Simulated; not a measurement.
# How AlNi (Pm-3m) expands on warming, part 2 of 4

Aim: the lattice, expansion, heat capacity and bulk modulus of AlNi as it warms.

What experiment has found for this phase:
- heat capacity C_P per formula unit 45.9 J/mol/K near room temperature (given in “High-Throughput Prediction of Finite-Temperature Properties using the Quasi-Harmonic Approximation”, 2016, arXiv:1603.06924)

DFT PBEsol, scalar-relativistic, plane waves, PAW.

So far. Step 2 (Probe on a coarse mesh): The start is under -3.0 GPa at this level and looks like a metal on this mesh. Step 4 (Relaxing to small residual forces and stress): The residual pressure is -1.7e-4 GPa, small enough for phonons.

The database entry behind the starting cell differs from later determinations by our own check (about 0.2 % short), so it need not match the best structure at ambient conditions.

**5. Phonons on strained cells, cutoff 487.2 eV, k-mesh 16×16×16**

Thermal expansion follows from how the free energy of the vibrations (and of the electrons in a metal) changes with strain, so the program makes strained cells, their phonons and a fit in one run.

Input file input.yaml:

```yaml
crystal:
  lattice:
    - [2.8620224719, 0.0, 0.0]
    - [0.0, 2.8620224719, 0.0]
    - [0.0, 0.0, 2.8620224719]
  atoms:
    - { symbol: Al, position: [0.0, 0.0, 0.0] }
    - { symbol: Ni, position: [0.5, 0.5, 0.5] }
kpoints:
  mp_grid: { grid: [16, 16, 16] }
hamiltonian:
  xc: pbesol
scf:
  occupations: { method: methfessel_paxton, width: 0.2 }
  lower_state_search: "off"
output:
  eigenvalues: true
phonons:
  method: dfpt
  qmesh: [2, 2, 2]
  temperatures: { t_max: 900.0, t_step: 50 }
  thermal_expansion: {}
```

The run is started by

```sh
$ dft run input.yaml --threads 8 --pin off --max-ram 16384MiB --backend cpu --events-out ev --progress --plain --runs-dir out
```

Numbers of over 12 decimals in the logs are rounded to 6 here.

The log of the run:

```text
[...]
Crystal: 2 atoms, lattice volume = 23.443 Å³
Basis set: ecut = 487.2 eV, 587 PW (Γ), exchange–correlation on 48×48×48 points (8 copies of the dense FFT grid, shifted against one another)
Bands: 15, of which v1, the nominal top of the filled ones, is band 11 counted from 1 (10 counted from 0)
Symmetry: 48 space group operations
[...]
k-points: 165 of 4096
[...]
SCF iter   1: F=—  HF=-6330.872031 eV  |F-HF|=—  |Δ(HF+E_count)|=         —  Δρ=1.86e-2  dr2=4.68e-2  ethr=1.77e-3  ⟨swp⟩=4.2  Hψ=11128  notcnv=0
[...]
SCF iter   7: F=-6330.865208 eV  HF=-6330.865208 eV  |F-HF|=1.82e-12  |Δ(HF+E_count)|=  5.18e-11  S|Δr|=    0.00e0  Δρ=5.77e-8  dr2=3.73e-13  ethr=1.00e-12  ⟨swp⟩=6.7  Hψ=11270  notcnv=0
SCF 1 converged in 7 iterations: F = -6330.865208 eV  dr2 = 3.73e-13
[...]
relax step   1: F+E_penalty+E_count = -6330.86520752 eV  Δ(F+E_penalty+E_count) = +0.000e0 eV  max|allowed force component| = 4.174e-30 eV/Å  Δτ_max = 0.0000 Å  (7 SCF iters, accepted)
SCF converged after 7 iterations
[...]
Free energy (F): -6330.865208 eV
[...]
Internal energy: -6330.866289 eV  (E = F + TS)
E sigma→0 (E₀):  -6330.865478 eV
Entropy (-TS):   0.001082 eV (0.541 meV/atom)
Fermi energy:    14.190660 eV
[...]
--- Stress (GPa, compression-positive) ---
       -0.002348       0.000000       0.000000
        0.000000      -0.002348       0.000000
        0.000000       0.000000      -0.002348
  P = ⅓ Tr σ = -0.0023 GPa (-0.023 kbar)
--- Band table (eV; the first three rows and the last of 165) ---
  k-point 0: bands = [... 7 lower, 12.6232, 12.6232, 12.6232, 19.7466, 19.7466, 19.7466, 22.3718, 22.3718]
  k-point 1: bands = [... 7 lower, 12.5904, 12.5904, 12.6267, 18.9496, 19.8434, 19.8434, 22.3743, 23.0975]
  k-point 2: bands = [... 7 lower, 12.4998, 12.4998, 12.6367, 17.5589, 20.1263, 20.1263, 22.3818, 24.2434]
  k-point 164: bands = [... 7 lower, 13.2007, 13.2007, 16.1226, 16.1226, 16.1226, 18.0744, 18.7619, 18.7619]
── thermal expansion: 3 new cells, 3 in all ──
thermal expansion: relaxation of cell 2
thermal expansion: relaxation of cell 3
── thermal expansion: 2 new cells, 5 in all ──
thermal expansion: relaxation of cell 4
thermal expansion: electrons of cell 4
thermal expansion: phonons of cell 4
thermal expansion: relaxation of cell 5
thermal expansion: electrons of cell 1
thermal expansion: electrons of cell 2
thermal expansion: electrons of cell 3
thermal expansion: electrons of cell 5
thermal expansion: phonons of cell 5
── thermal expansion: 5 new cells, 10 in all ──
thermal expansion: relaxation of cell 6
thermal expansion: relaxation of cell 7
thermal expansion: relaxation of cell 8
thermal expansion: relaxation of cell 9
thermal expansion: relaxation of cell 10
thermal expansion: electrons of cell 6
thermal expansion: electrons of cell 7
thermal expansion: electrons of cell 8
thermal expansion: electrons of cell 9
thermal expansion: electrons of cell 10
thermal expansion: phonons of cell 6
thermal expansion: phonons of cell 7
WARN: thermal expansion, phonons of cell 7: eigensolver did not converge (k=43): 1 band(s) unlocked after 20 sweeps at ethr=1.00e-12 eV (lowest unlocked band 14, counted from 0; max residual 5.12e-6 eV among the unlocked bands, 5.12e-6 eV over every band)
WARN: thermal expansion: eigensolver_not_converged in the phonons of 1 cell: 7
--- Relaxed structure (1 steps of the walk, 1 accepted, 0 SCFs on fresh bases) ---
  F+E_penalty+E_count = -6330.86520752 eV   max|allowed force component| = 4.174e-30 eV/Å
  atoms:
    - { symbol: Al, position: [0.0, 0.0, 0.0] }
    - { symbol: Ni, position: [0.5, 0.5, 0.5] }
--- Thermal expansion: 10 cells in 3 rounds, 0 GPa ---
  no lower state was looked for at cell 4: scf.lower_state_search: off
  without vibrations: a 2.86202, b 2.86202, c 2.86202 Å, V 23.4434 Å³, B 173.24 GPa
  at 0 K: a 2.86829, b 2.86829, c 2.86829 Å, V 23.5977 Å³, B 170.01 GPa
  zero-point expansion: a +0.219, b +0.219, c +0.219, V +0.658 %
      T/K        a/Å        b/Å        c/Å       V/Å³ | expansion of a, b, c, V (1e-6/K)   | that of V in the mean from 25 °C | C_P, C_V (J/mol K of the cell) | B_T, B_S (GPa)
     0.00    2.86829    2.86829    2.86829    23.5977 |    0.00    0.00    0.00    0.00 |   22.44 |     0.000     0.000 |   170.01   170.01
   100.00    2.86893    2.86893    2.86893    23.6134 |    6.08    6.08    6.08   18.23 |   30.42 |    22.833    22.753 |   169.06   169.66
   200.00    2.87144    2.87144    2.87144    23.6755 |   10.64   10.64   10.64   31.92 |   34.78 |    39.966    39.483 |   166.27   168.30
   298.15    2.87471    2.87471    2.87471    23.7566 |   12.36   12.36   12.36   37.09 |       - |    46.066    45.109 |   163.09   166.55
   350.00    2.87660    2.87660    2.87660    23.8034 |   12.91   12.91   12.91   38.72 |   37.98 |    47.822    46.608 |   161.35   165.55
   450.00    2.88043    2.88043    2.88043    23.8986 |   13.68   13.68   13.68   41.03 |   39.38 |    50.068    48.347 |   157.90   163.52
   550.00    2.88446    2.88446    2.88446    23.9991 |   14.29   14.29   14.29   42.86 |   40.54 |    51.617    49.363 |   154.35   161.40
   650.00    2.88867    2.88867    2.88867    24.1043 |   14.84   14.84   14.84   44.53 |   41.59 |    52.874    50.054 |   150.70   159.19
   750.00    2.89304    2.89304    2.89304    24.2138 |   15.39   15.39   15.39   46.17 |   42.60 |    54.008    50.582 |   146.96   156.92
   850.00    2.89758    2.89758    2.89758    24.3279 |   15.95   15.95   15.95   47.85 |   43.58 |    55.103    51.022 |   143.13   154.57
   900.00    2.89991    2.89991    2.89991    24.3867 |   16.24   16.24   16.24   48.72 |   44.07 |    55.650    51.221 |   141.17   153.38
  the static fit leaves 0.000 meV an atom of the energies and, of the stresses, 0.000 GPa of each cell's largest along a strain (root mean squares over the cells), whose Pulay part it has at -0.029 GPa
  vibrations' free energy: its fit passes through its cells
  the electrons' free energy at temperature is in it; its fit leaves 0.0001 meV an atom at the most
  free energies summed between the sampled wave vectors
  estimated error of the fitted expansion in any direction: up to 0.020e-6/K, at 900 K, with few degrees of freedom (an estimate, not a bound: it was exceeded on models of known expansion)
  by sums over the sampled wave vectors an expansion of the volume parts by up to 2.81e-6/K
  by a static energy of one degree less an expansion of the volume parts by up to 0.06e-6/K
  eigensolver_not_converged in the phonons of 1 cell: 7
```

It took 2.9 min on 8 threads of Arm Neoverse V2, shared host; peak memory 1.1 GiB.

Numbers from this step:

```yaml
pressure: -0.002348 GPa
volume_expansion_coefficient_at_298_k: 37.09 1e-6/K
c_p_at_298_k: 23.03 J/mol-atom/K
entropy_at_298_k: 25.71 J/mol-atom/K
isothermal_bulk_modulus_at_298_k: 163.1 GPa
grueneisen_parameter_at_298_k: 1.919
volume_at_298_k: 11.88 Å³/atom
principal_linear_expansion_coefficients_at_298_k: 12.36, 12.36, 12.36 1e-6/K
```

Strained cells of the study; zero-point energy where phonons were solved; the pressures are stresses at a fixed cutoff and can carry an offset from the finite basis. Expansion cells, by row:

```
cell  |a| (Å)  |b| (Å)  |c| (Å)  V (Å³/atom)  E - E_lowest (meV/atom)  pressure, compression positive (GPa)  gap (eV)  zero-point energy (meV/atom)
   1    2.862    2.862    2.862        11.72                        0                                -0.031         -                             -
   2    2.885    2.885    2.885        12.01                    3.558                                -3.963         -                             -
   3    2.839    2.839    2.839        11.44                    3.686                                  4.33         -                             -
   4    2.862    2.862    2.862        11.72                        0                                -0.068         -                          44.2
   5    2.877    2.877    2.877         11.9                    1.444                                -2.574         -                         42.97
   6    2.896    2.896    2.896        12.14                    7.556                                -5.649         -                         41.35
   7    2.912    2.912    2.912        12.35                     16.7                                -8.128         -                         39.94
   8    2.834    2.834    2.834        11.38                    5.722                                 5.458         -                             -
   9    2.848    2.848    2.848        11.55                    1.393                                 2.607         -                             -
  10    2.936    2.936    2.936        12.65                    34.76                                -11.22         -                             -
```

Quasi-harmonic; a, b, c are the run's own cell vectors. Expansion, by row:

```
T (K)  a (Å)  b (Å)  c (Å)  alpha (deg)  beta (deg)  gamma (deg)  cell volume (Å³/cell)  alpha_a (1e-6/K)  alpha_b (1e-6/K)  alpha_c (1e-6/K)  alpha_V (1e-6/K)  C_P (J/mol-atom/K)  C_V (J/mol-atom/K)  S (J/mol-atom/K)  B_T (GPa)  B_S (GPa)  Grueneisen  extrapolation  fit error (1e-6/K)
    0  2.868  2.868  2.868           90          90           90                   23.6                 0                 0                 0                 0                   0                   0                 0        170        170           -              0                   0
   50  2.868  2.868  2.868           90          90           90                   23.6              1.78              1.78              1.78              5.34               3.385               3.384             1.111      169.9        170       1.906              0                   0
  100  2.869  2.869  2.869           90          90           90                  23.61              6.08              6.08              6.08             18.23               11.42               11.38             6.006      169.1      169.7       1.926              0                   0
  150   2.87   2.87   2.87           90          90           90                  23.64              8.95              8.95              8.95             26.86               16.84               16.71             11.76      167.8      169.1       1.919              0                   0
  200  2.871  2.871  2.871           90          90           90                  23.68             10.64             10.64             10.64             31.92               19.98               19.74             17.07      166.3      168.3       1.916              0                   0
  250  2.873  2.873  2.873           90          90           90                  23.72             11.68             11.68             11.68             35.05               21.86                21.5             21.75      164.7      167.4       1.917              0                0.01
298.1  2.875  2.875  2.875           90          90           90                  23.76             12.36             12.36             12.36             37.09               23.03               22.55             25.71      163.1      166.6       1.919              0                0.01
  300  2.875  2.875  2.875           90          90           90                  23.76             12.39             12.39             12.39             37.16               23.07               22.59             25.85        163      166.5       1.919              0                0.01
  350  2.877  2.877  2.877           90          90           90                   23.8             12.91             12.91             12.91             38.72               23.91                23.3             29.47      161.3      165.6       1.922              0                0.01
  400  2.878  2.878  2.878           90          90           90                  23.85             13.32             13.32             13.32             39.97               24.54                23.8             32.71      159.6      164.6       1.925              0                0.01
  450   2.88   2.88   2.88           90          90           90                   23.9             13.68             13.68             13.68             41.03               25.03               24.17             35.63      157.9      163.5       1.929              0                0.01
  500  2.882  2.882  2.882           90          90           90                  23.95             13.99             13.99             13.99             41.98               25.45               24.46             38.29      156.1      162.5       1.933              0                0.01
  550  2.884  2.884  2.884           90          90           90                     24             14.29             14.29             14.29             42.86               25.81               24.68             40.73      154.3      161.4       1.937              0                0.01
  600  2.887  2.887  2.887           90          90           90                  24.05             14.57             14.57             14.57             43.71               26.13               24.87             42.99      152.5      160.3       1.942              0                0.01
  650  2.889  2.889  2.889           90          90           90                   24.1             14.84             14.84             14.84             44.53               26.44               25.03             45.09      150.7      159.2       1.946              0                0.01
  700  2.891  2.891  2.891           90          90           90                  24.16             15.12             15.12             15.12             45.35               26.73               25.17             47.06      148.8      158.1       1.951              0                0.01
  750  2.893  2.893  2.893           90          90           90                  24.21             15.39             15.39             15.39             46.17                  27               25.29             48.92        147      156.9       1.956              0                0.01
  800  2.895  2.895  2.895           90          90           90                  24.27             15.67             15.67             15.67                47               27.28               25.41             50.67      145.1      155.8       1.961              0                0.01
  850  2.898  2.898  2.898           90          90           90                  24.33             15.95             15.95             15.95             47.85               27.55               25.51             52.33      143.1      154.6       1.967              0                0.01
  900    2.9    2.9    2.9           90          90           90                  24.39             16.24             16.24             16.24             48.72               27.82               25.61             53.91      141.2      153.4       1.972              0                0.02
```

The expansion coefficient by temperature; values in 1e-6/K:

```
temperature (K)  volume  principal 1
              0       0            0
             50    5.34         1.78
            100    18.2         6.08
            150    26.9         8.95
            200    31.9         10.6
            250    35.0         11.7
            298    37.1         12.4
            300    37.2         12.4
            350    38.7         12.9
            400    40.0         13.3
            450    41.0         13.7
            500    42.0         14.0
            550    42.9         14.3
            600    43.7         14.6
            650    44.5         14.8
            700    45.4         15.1
            750    46.2         15.4
            800      47         15.7
            850    47.9         15.9
            900    48.7         16.2
```

At 298 K the volume expansion is 37.1 × 10⁻⁶/K and B_T is 163 GPa. The q-mesh is coarse, so this is a first estimate. The program raised the cutoff to 487.2 eV by itself: with no cutoff typed, the study takes about 1.16 times the default for its relaxations and scales it with the volume for the phonons.

(Part 2 of 4 ends here.)

[Logs are printed without paths, hosts, clocks, repeated set-up lines and the standing remarks that a program may print on its own settings, such as how far it seeks lower states.]

[Hosts, paths, dates, database ids (printed as entryN), source tags and the programs' standing remarks are cut or masked in the printed files.]

[A step with changed settings may run another functional than the one named; its input shows which.]
